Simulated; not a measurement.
# The self-interstitial O_i (8-fold void) in SiO2 (P3_121) at charge +1, part 2 of 2

One charge state (+1) of a self-interstitial in SiO2 (P3_121), run in a cell of 72 host atoms with 1 O put in.

Plane-wave PAW DFT, r2SCAN and PBEsol; relaxation and single points of a defect supercell at fixed charge in a uniform background.

So far: Set-up; Geometry, r2SCAN.

## Step 3: Single point

Level of this step: plane-wave PAW DFT, r2SCAN; single point of a charged defect supercell on the structure relaxed with r2SCAN; PAW set soft_1.

The relaxed structure is kept and the sampling changed to a 2×2×2 shifted mesh. This run also reports how far each state near the gap is spread, and the spin density at the nuclei.

The sampling is now a 2×2×2 shifted mesh.

qp1_M1.point/input.yaml

```yaml
crystal:
  checkpoint: "../qp1_M1.relax.run"
  host: checkpoint
total_charge: 1
basis:
  ecutwfc: 500
  xc_grid: 2
hamiltonian:
  xc: r2scan
  pseudopotentials: { kind: paw, paw: { folder: soft_1 } }
kpoints:
  mp_grid: { grid: [2, 2, 2], shift: [0.5, 0.5, 0.5] }
magnetization:
  spin_polarized: true
  initial_magnetization: 1
  spin_locking: { lock_magnetization: hard }
scf:
  occupations: { method: fermi_dirac, width: 0.01 }
  max_iter: 60
output:
  forces: true
  eigenvalues: true
  charged_corrections:
    epsilon: [2.49, 2.49, 2.52]
    static_epsilon: [4.64, 4.64, 4.86]
    defect_position: [1.0, 0.173454, 0.083333]
  eigenstates: { localisation: true }
  populations: true
  efg: {}
checkpoint:
  read: "../qp1_M1.relax.run"
  write: "../qp1_M1.point.run"
  compress: false
  write_wavefunctions: false
  write_every: 100000
```

Started as:

```
$ dft run input.yaml --threads 8 --pin off --max-ram 22609MiB --backend cpu --events-out ev --progress --plain --runs-dir out
```

Numbers of over 12 decimals in the logs are rounded to 6 here.

Log:

```text
[...]
crystal.checkpoint: the structure is that of <dir>, a `relax` run, at its step 12: its result, under r2scan at a charge of 1 e; 73 atoms read, 0 with a starting moment; crystal.structure_sha256 for this input is
[...]
Crystal: 73 atoms, lattice volume = 908.797 Å³
Basis set: ecut = 500 eV, 23025 PW (Γ), exchange–correlation on 144×144×160 points (8 copies of the dense FFT grid, shifted against one another)
Bands: 268, of which v1, the nominal top of the filled ones, is band 195 counted from 1 (194 counted from 0)
Symmetry: 1 space group operations
[...]
k-points: 4 of 8 (time reversal used)
[...]
Stability of the state it starts from, as read at its close in the collinear treatment: not read, because the mixer in use, unlike msr1, does not test its closes by its own steps (another_mixer); its run was given moments
Starting moments: Σ|m| = 1 μB on 73 of 73 sites; this step starts from the density that it was given
[...]
SCF iter  14: F=-43287.152351 eV  HF=-43287.152351 eV  |F-HF|=4.22e-8  |Δ(HF+E_count)|=   2.71e-7  Δρ=1.91e-6 (↑1.91e-6 ↓1.84e-6)  dr2=6.85e-8  dr2_τ=1.24e-9  dr2_m=2.67e-9  M=1.000 μB ∫|m|=2.794 μB  ethr=2.57e-11  ⟨swp⟩=7.2  Hψ=9735  notcnv=0
SCF 1 converged in 14 iterations: F = -43287.152351 eV  dr2 = 6.85e-8
[...]
this state was not tested for a lower state beside it, because the mixer in use, unlike msr1, does not test its closes by its own steps (another_mixer; see scf.mixing.algorithm and scf.lower_state_search)
SCF converged after 14 iterations
Magnetization: 1.0000 μB (195.0000 up, 194.0000 down)
Absolute magnetization: 2.7937 μB (∫|ρ↑−ρ↓|, with the PAW one-centre terms)
[...]
Per-site moments (μB) at R_I (Å): [(0.000606861, 0.664703), (6.17720132015642e-5, 0.663059), (0.000708415, 0.664344), [... 70 left out ...]
Free energy (F): -43287.152351 eV
[...]
Internal energy: -43287.147541 eV  (E = F + TS)
E sigma→0 (E₀):  -43287.149946 eV
Entropy (-TS):   -0.004810 eV (-0.066 meV/atom)
Fermi energy:    2.279254 (↑ 2.105959, ↓ 3.530189) eV
[...]
--- Forces (eV/Å), atoms counted from 1 ---
  atom   1  Si     0.04040718    -0.00949809     0.01282756
  atom   2  Si    -0.03317878     0.05841584    -0.03020286
  [... 2 atoms left out ...]
  atom   5  O      0.00717603    -0.00497855    -0.00818904
  atom   6  O      0.00385557     0.00633557    -0.00490786
  atom   7  O     -0.00261932    -0.02566606    -0.01434245
  [... 5 atoms left out ...]
  atom  13  O     -0.00377669     0.00207935    -0.02445512
  [... 25 atoms left out ...]
  atom  39  Si     0.01842005    -0.06388396     0.02354399
  [... 4 atoms left out ...]
  atom  44  O     -0.00767703    -0.02331307     0.01280039
  [... 9 atoms left out ...]
  atom  54  O      0.01702841    -0.00462417    -0.02498472
  [... 4 atoms left out ...]
  atom  59  O      0.00336967    -0.01610063    -0.00969851
  [... 13 atoms left out ...]
  atom  73  O      0.01433262     0.01009188    -0.01462395
  max |Σ_I F_I| component: 2.05e-3 eV/Å
--- PAW observables at the nuclei: V_zz in 10²¹ V/m², potentials from the cell's mean, atoms counted from 1 ---
  atom   1  Si V_zz =    +1.297578   η = 0.3035   by run symmetry: allowed
            electrostatic potential = -1353.944197 V   contact ρ = 12844.967697 e/Å³   contact ρ_s (e/Å³): all electrons +0.045219, valence +0.044088
  [... 6 lines on atoms farther from the defect left out ...]
  atom   5  O  V_zz =    +9.211297   η = 0.1540   by run symmetry: allowed
[...]
atom   6  O  V_zz =    +8.139146   η = 0.3973   by run symmetry: allowed
[...]
atom   7  O  V_zz =    +8.650764   η = 0.4732   by run symmetry: allowed
[...]
atom  13  O  V_zz =    +9.191370   η = 0.1696   by run symmetry: allowed
[...]
atom  39  Si V_zz =    +1.452873   η = 0.3584   by run symmetry: allowed
[...]
atom  44  O  V_zz =    +9.131995   η = 0.1625   by run symmetry: allowed
[...]
atom  54  O  V_zz =    +8.207088   η = 0.3466   by run symmetry: allowed
[...]
atom  59  O  V_zz =    +8.455055   η = 0.5721   by run symmetry: allowed
[...]
atom  73  O  V_zz =   -23.194001   η = 0.0185   by run symmetry: allowed
[...]
F Makov-Payne    = n/a  (the rows are of the electrons' constant alone; dft place-levels tells what screens the charge)
[...]
--- Band table (eV; the first three rows and the last of 8) ---
[...]
[... further k-points left out ...]
--- Löwdin populations: 73 sites ---
  site symbol       q [e]    m [muB]
     0     Si      2.1991    -0.0006
     1     Si      2.1964    -0.0043
  [... 2 atoms left out ...]
     4      O      6.7775    -0.0091
     5      O      6.7283     0.0887
     6      O      6.7464    -0.0574
  [... 5 atoms left out ...]
    12      O      6.7702     0.0133
  [... 25 atoms left out ...]
    38     Si      2.2008    -0.0012
  [... 4 atoms left out ...]
    43      O      6.7675     0.0172
  [... 9 atoms left out ...]
    53      O      6.7311     0.0999
  [... 4 atoms left out ...]
    58      O      6.7378    -0.0678
  [... 13 atoms left out ...]
    72      O      6.0575     1.5856
  spilling = 0.013348 (of n_electrons = 389.000000)
```

Run time: 2.9 min. Hardware: 8 threads of Arm Neoverse V2, shared host; peak memory 10 GiB; 23 min of CPU time.

In the SCF lines HF is the Harris–Foulkes energy and dr2 the Hartree energy of the density residual, in eV; the loop may stop once dr2 is under the threshold and the program's other checks hold. Hψ counts applications of the Hamiltonian.

Under r2SCAN at a 2×2×2 shifted mesh the largest force component on this structure is 0.09 eV/Å.

From eigenstates.tsv, first k-point; energies on the run's zero. The participation number counts the atoms that a state is spread over, of 73; bands count from 0.

| spin | band | energy (eV) | occupation | participation | largest share on | share |
| --- | --- | --- | --- | --- | --- | --- |
| down | 188 | 1.914 | 1.00 | 42.7 | O63 | 0.04 |
| down | 189 | 1.948 | 1.00 | 26.9 | O68 | 0.10 |
| down | 190 | 1.973 | 1.00 | 36.0 | O14 | 0.05 |
| down | 191 | 2.000 | 1.00 | 41.2 | O36 | 0.05 |
| down | 192 | 2.011 | 1.00 | 35.7 | O33 | 0.05 |
| down | 193 | 2.431 | 1.00 | 3.1 | O73 | 0.55 |
| down | 194 | 4.632 | 0.00 | 1.7 | O73 | 0.76 |
| down | 195 | 4.713 | 0.00 | 1.6 | O73 | 0.79 |
| down | 196 | 9.618 | 0.00 | 67.9 | O63 | 0.02 |
| down | 197 | 10.310 | 0.00 | 50.6 | O62 | 0.03 |
| down | 198 | 10.366 | 0.00 | 51.5 | O35 | 0.03 |
| up | 189 | 1.903 | 1.00 | 26.0 | O73 | 0.09 |
| up | 190 | 1.965 | 1.00 | 34.8 | O32 | 0.06 |
| up | 191 | 1.974 | 1.00 | 34.9 | O50 | 0.06 |
| up | 192 | 2.006 | 1.00 | 35.0 | O35 | 0.06 |
| up | 193 | 2.030 | 1.00 | 41.3 | O16 | 0.05 |
| up | 194 | 2.083 | 0.91 | 38.1 | O60 | 0.06 |
| up | 195 | 2.145 | 0.02 | 24.9 | O73 | 0.11 |
| up | 196 | 9.616 | 0.00 | 68.0 | O63 | 0.02 |
| up | 197 | 10.312 | 0.00 | 52.0 | O62 | 0.03 |
| up | 198 | 10.361 | 0.00 | 52.8 | O53 | 0.03 |
| up | 199 | 10.523 | 0.00 | 67.7 | O62 | 0.02 |

Valence electrons by atom (Löwdin), nearest atoms first, with the excess over far atoms of the same element, which can also hold differences between inequivalent host sites (the log counts sites from 0):

| atom | distance from the centre (Å) | electrons | excess |
| --- | --- | --- | --- |
| O73 | 0.08 | 6.057 | -0.722 |
| O54 | 2.30 | 6.731 | -0.048 |
| O6 | 2.30 | 6.728 | -0.051 |
| O59 | 2.39 | 6.738 | -0.041 |
| O7 | 2.40 | 6.746 | -0.033 |
| Si39 | 2.48 | 2.201 | 0.010 |
| O13 | 2.49 | 6.770 | -0.009 |
| Si1 | 2.50 | 2.199 | 0.009 |

The largest moments in the atoms' spheres: O73 1.46, O54 0.09, O6 0.08, O59 -0.05, O7 -0.04, O60 -0.04 μB.

## Step 4: Single point on the relaxed structure, PBEsol

PBEsol on the same structure is run to see how far the result rests on the functional, though not on the errors that semilocal functionals share; the sampling changes too, to one point at (¼, ¼, ¼), so differences hold both changes. This run also reports how far each state near the gap is spread, and the spin density at the nuclei.

The sampling is now one point at (¼, ¼, ¼).

qp1_M1.pbesol/input.yaml

```yaml
crystal:
  checkpoint: "../qp1_M1.relax.run"
  host: checkpoint
total_charge: 1
basis:
  ecutwfc: 420
  xc_grid: 2
hamiltonian:
  xc: pbesol
  pseudopotentials: { kind: paw, paw: { folder: soft_1 }, xc_functional: pbe }
kpoints:
  mp_grid: { grid: [1, 1, 1], shift: [0.25, 0.25, 0.25] }
magnetization:
  spin_polarized: true
  initial_magnetization: 1
  spin_locking: { lock_magnetization: hard }
scf:
  occupations: { method: fermi_dirac, width: 0.01 }
  max_iter: 60
output:
  forces: true
  eigenvalues: true
  charged_corrections:
    epsilon: [2.49, 2.49, 2.52]
    static_epsilon: [4.64, 4.64, 4.86]
    defect_position: [1.0, 0.173454, 0.083333]
  eigenstates: { localisation: true }
  populations: true
  efg: {}
checkpoint:
  write: "../qp1_M1.pbesol.run"
  compress: false
  write_wavefunctions: false
  write_every: 100000
```

Log:

```text
[...]
Crystal: 73 atoms, lattice volume = 908.797 Å³
Basis set: ecut = 420 eV, 17845 PW (Γ), exchange–correlation on 144×144×150 points (8 copies of the dense FFT grid, shifted against one another)
Bands: 268, of which v1, the nominal top of the filled ones, is band 195 counted from 1 (194 counted from 0)
Symmetry: 1 space group operations
[...]
k-points: 1
[...]
Starting moments: Σ|m| = 1 μB on 1 of 73 sites
[...]
SCF iter   1: F=—  HF=-42517.940678 eV  |F-HF|=—  |Δ(HF+E_count)|=         —  Δρ=6.80e-2 (↑6.76e-2 ↓6.80e-2)  dr2=1.56e2  dr2_m=1.85e-1  M=1.000 μB ∫|m|=1.049 μB  β_m=0.30  ethr=3.10e-3  ⟨swp⟩=6.0  Hψ=2386  notcnv=0  defer=42
[...]
atom  59  O  V_zz =    +8.209799   η = 0.7027   by run symmetry: allowed
[...]
atom  73  O  V_zz =   -18.292931   η = 0.0922   by run symmetry: allowed
[...]
--- Band table (eV) ---
[...]
--- Löwdin populations: 73 sites ---
  site symbol       q [e]    m [muB]
     0     Si      2.2960    -0.0021
     1     Si      2.2871    -0.0028
  [... 2 atoms left out ...]
     4      O      6.7282    -0.0038
     5      O      6.6569     0.0959
     6      O      6.6929    -0.0453
  [... 5 atoms left out ...]
    12      O      6.7143     0.0357
  [... 25 atoms left out ...]
    38     Si      2.2970    -0.0023
  [... 4 atoms left out ...]
    43      O      6.7099     0.0369
  [... 9 atoms left out ...]
    53      O      6.6627     0.1283
  [... 4 atoms left out ...]
    58      O      6.6804    -0.0662
  [... 13 atoms left out ...]
    72      O      6.0904     1.3510
  spilling = 0.013546 (of n_electrons = 389.000000)
[key lines of the parts left out:]
SCF converged after 28 iterations
Magnetization: 1.0000 μB (195.0000 up, 194.0000 down)
Free energy (F): -42476.251235 eV
Fermi energy:    2.660274 (↑ 2.491226, ↓ 3.355835) eV
```

It took 48 s on 8 threads; peak memory 2.6 GiB; 6 min of CPU time.

Under PBEsol at one point at (¼, ¼, ¼) the largest force component on this structure is 0.23 eV/Å, so it isn't at rest in these settings.

Under PBEsol at one point at (¼, ¼, ¼), the highest filled state is spin down, spread over 3 of 73 atoms, and the lowest empty one, 0.26 eV below it, is spin up, spread over 16 of 73 atoms.

The largest moments in the atoms' spheres: O73 1.24, O54 0.11, O6 0.08, O59 -0.05, O7 -0.03, O44 0.03 μB.

## Step 5: What came out

- charge: +1
- total moment: 1.00 μB, locked in the input
- energy gained in the first finished relaxation of this state as set up: 3.33 eV, from the start as set up
- largest displacement from the places given at the start (r2SCAN): 0.16 Å
- neighbours of O73 (r2SCAN): O 2.25, O 2.25, O 2.42, O 2.47, Si 2.47, O 2.49, O 2.53, Si 2.54 Å
- states at the filling edge (r2SCAN, 2×2×2 shifted mesh): filled in part
- largest moment in an atom's sphere (r2SCAN, 2×2×2 shifted mesh): 1.46 μB on O73
- highest filled state at the first k-point (PBEsol, one point at (¼, ¼, ¼)): spin down, spread over 3 of 73 atoms
- lowest empty state at the first k-point (PBEsol, one point at (¼, ¼, ¼)): 0.26 eV below it, spin up, spread over 16 of 73 atoms
- largest moment in an atom's sphere (PBEsol, one point at (¼, ¼, ¼)): 1.24 μB on O73

**Reading.** At charge +1 the cell relaxes by 3.33 eV from its start (a figure that depends in part on that start) in its first finished relaxation; after the last one (r2SCAN) atoms stand up to 0.16 Å from the places given at the start; at the first k-point (PBEsol, one point at (¼, ¼, ¼)) the highest filled state is spread over 3 of 73 atoms and the lowest empty one lies 0.26 eV below it. The energy fell by 3.329 eV from the randomly displaced start; against the sites as typed, O59 ends farthest off, by 0.16 Å, once the mean shift is taken out. Under r2SCAN at a 2×2×2 shifted mesh, some levels at the filling edge are filled in part, under a smearing of 0.01 eV. What this leaves open (r2SCAN results): r2SCAN makes the gap too small and tends to spread out bound carriers.

[Logs are printed without paths, hosts, clocks, repeated set-up lines and the standing remarks that a program may print on its own settings, such as how far it seeks lower states.]

[Hosts, paths, dates, database ids (printed as entryN), source tags and the programs' standing remarks are cut or masked in the printed files.]

[A defect's name tells the site on which it was built; relaxed atoms can leave that site.]

[For some hosts the program warned that the k-mesh of the response run may be too coarse for force constants and the static dielectric constant; such warnings are not shown here.]
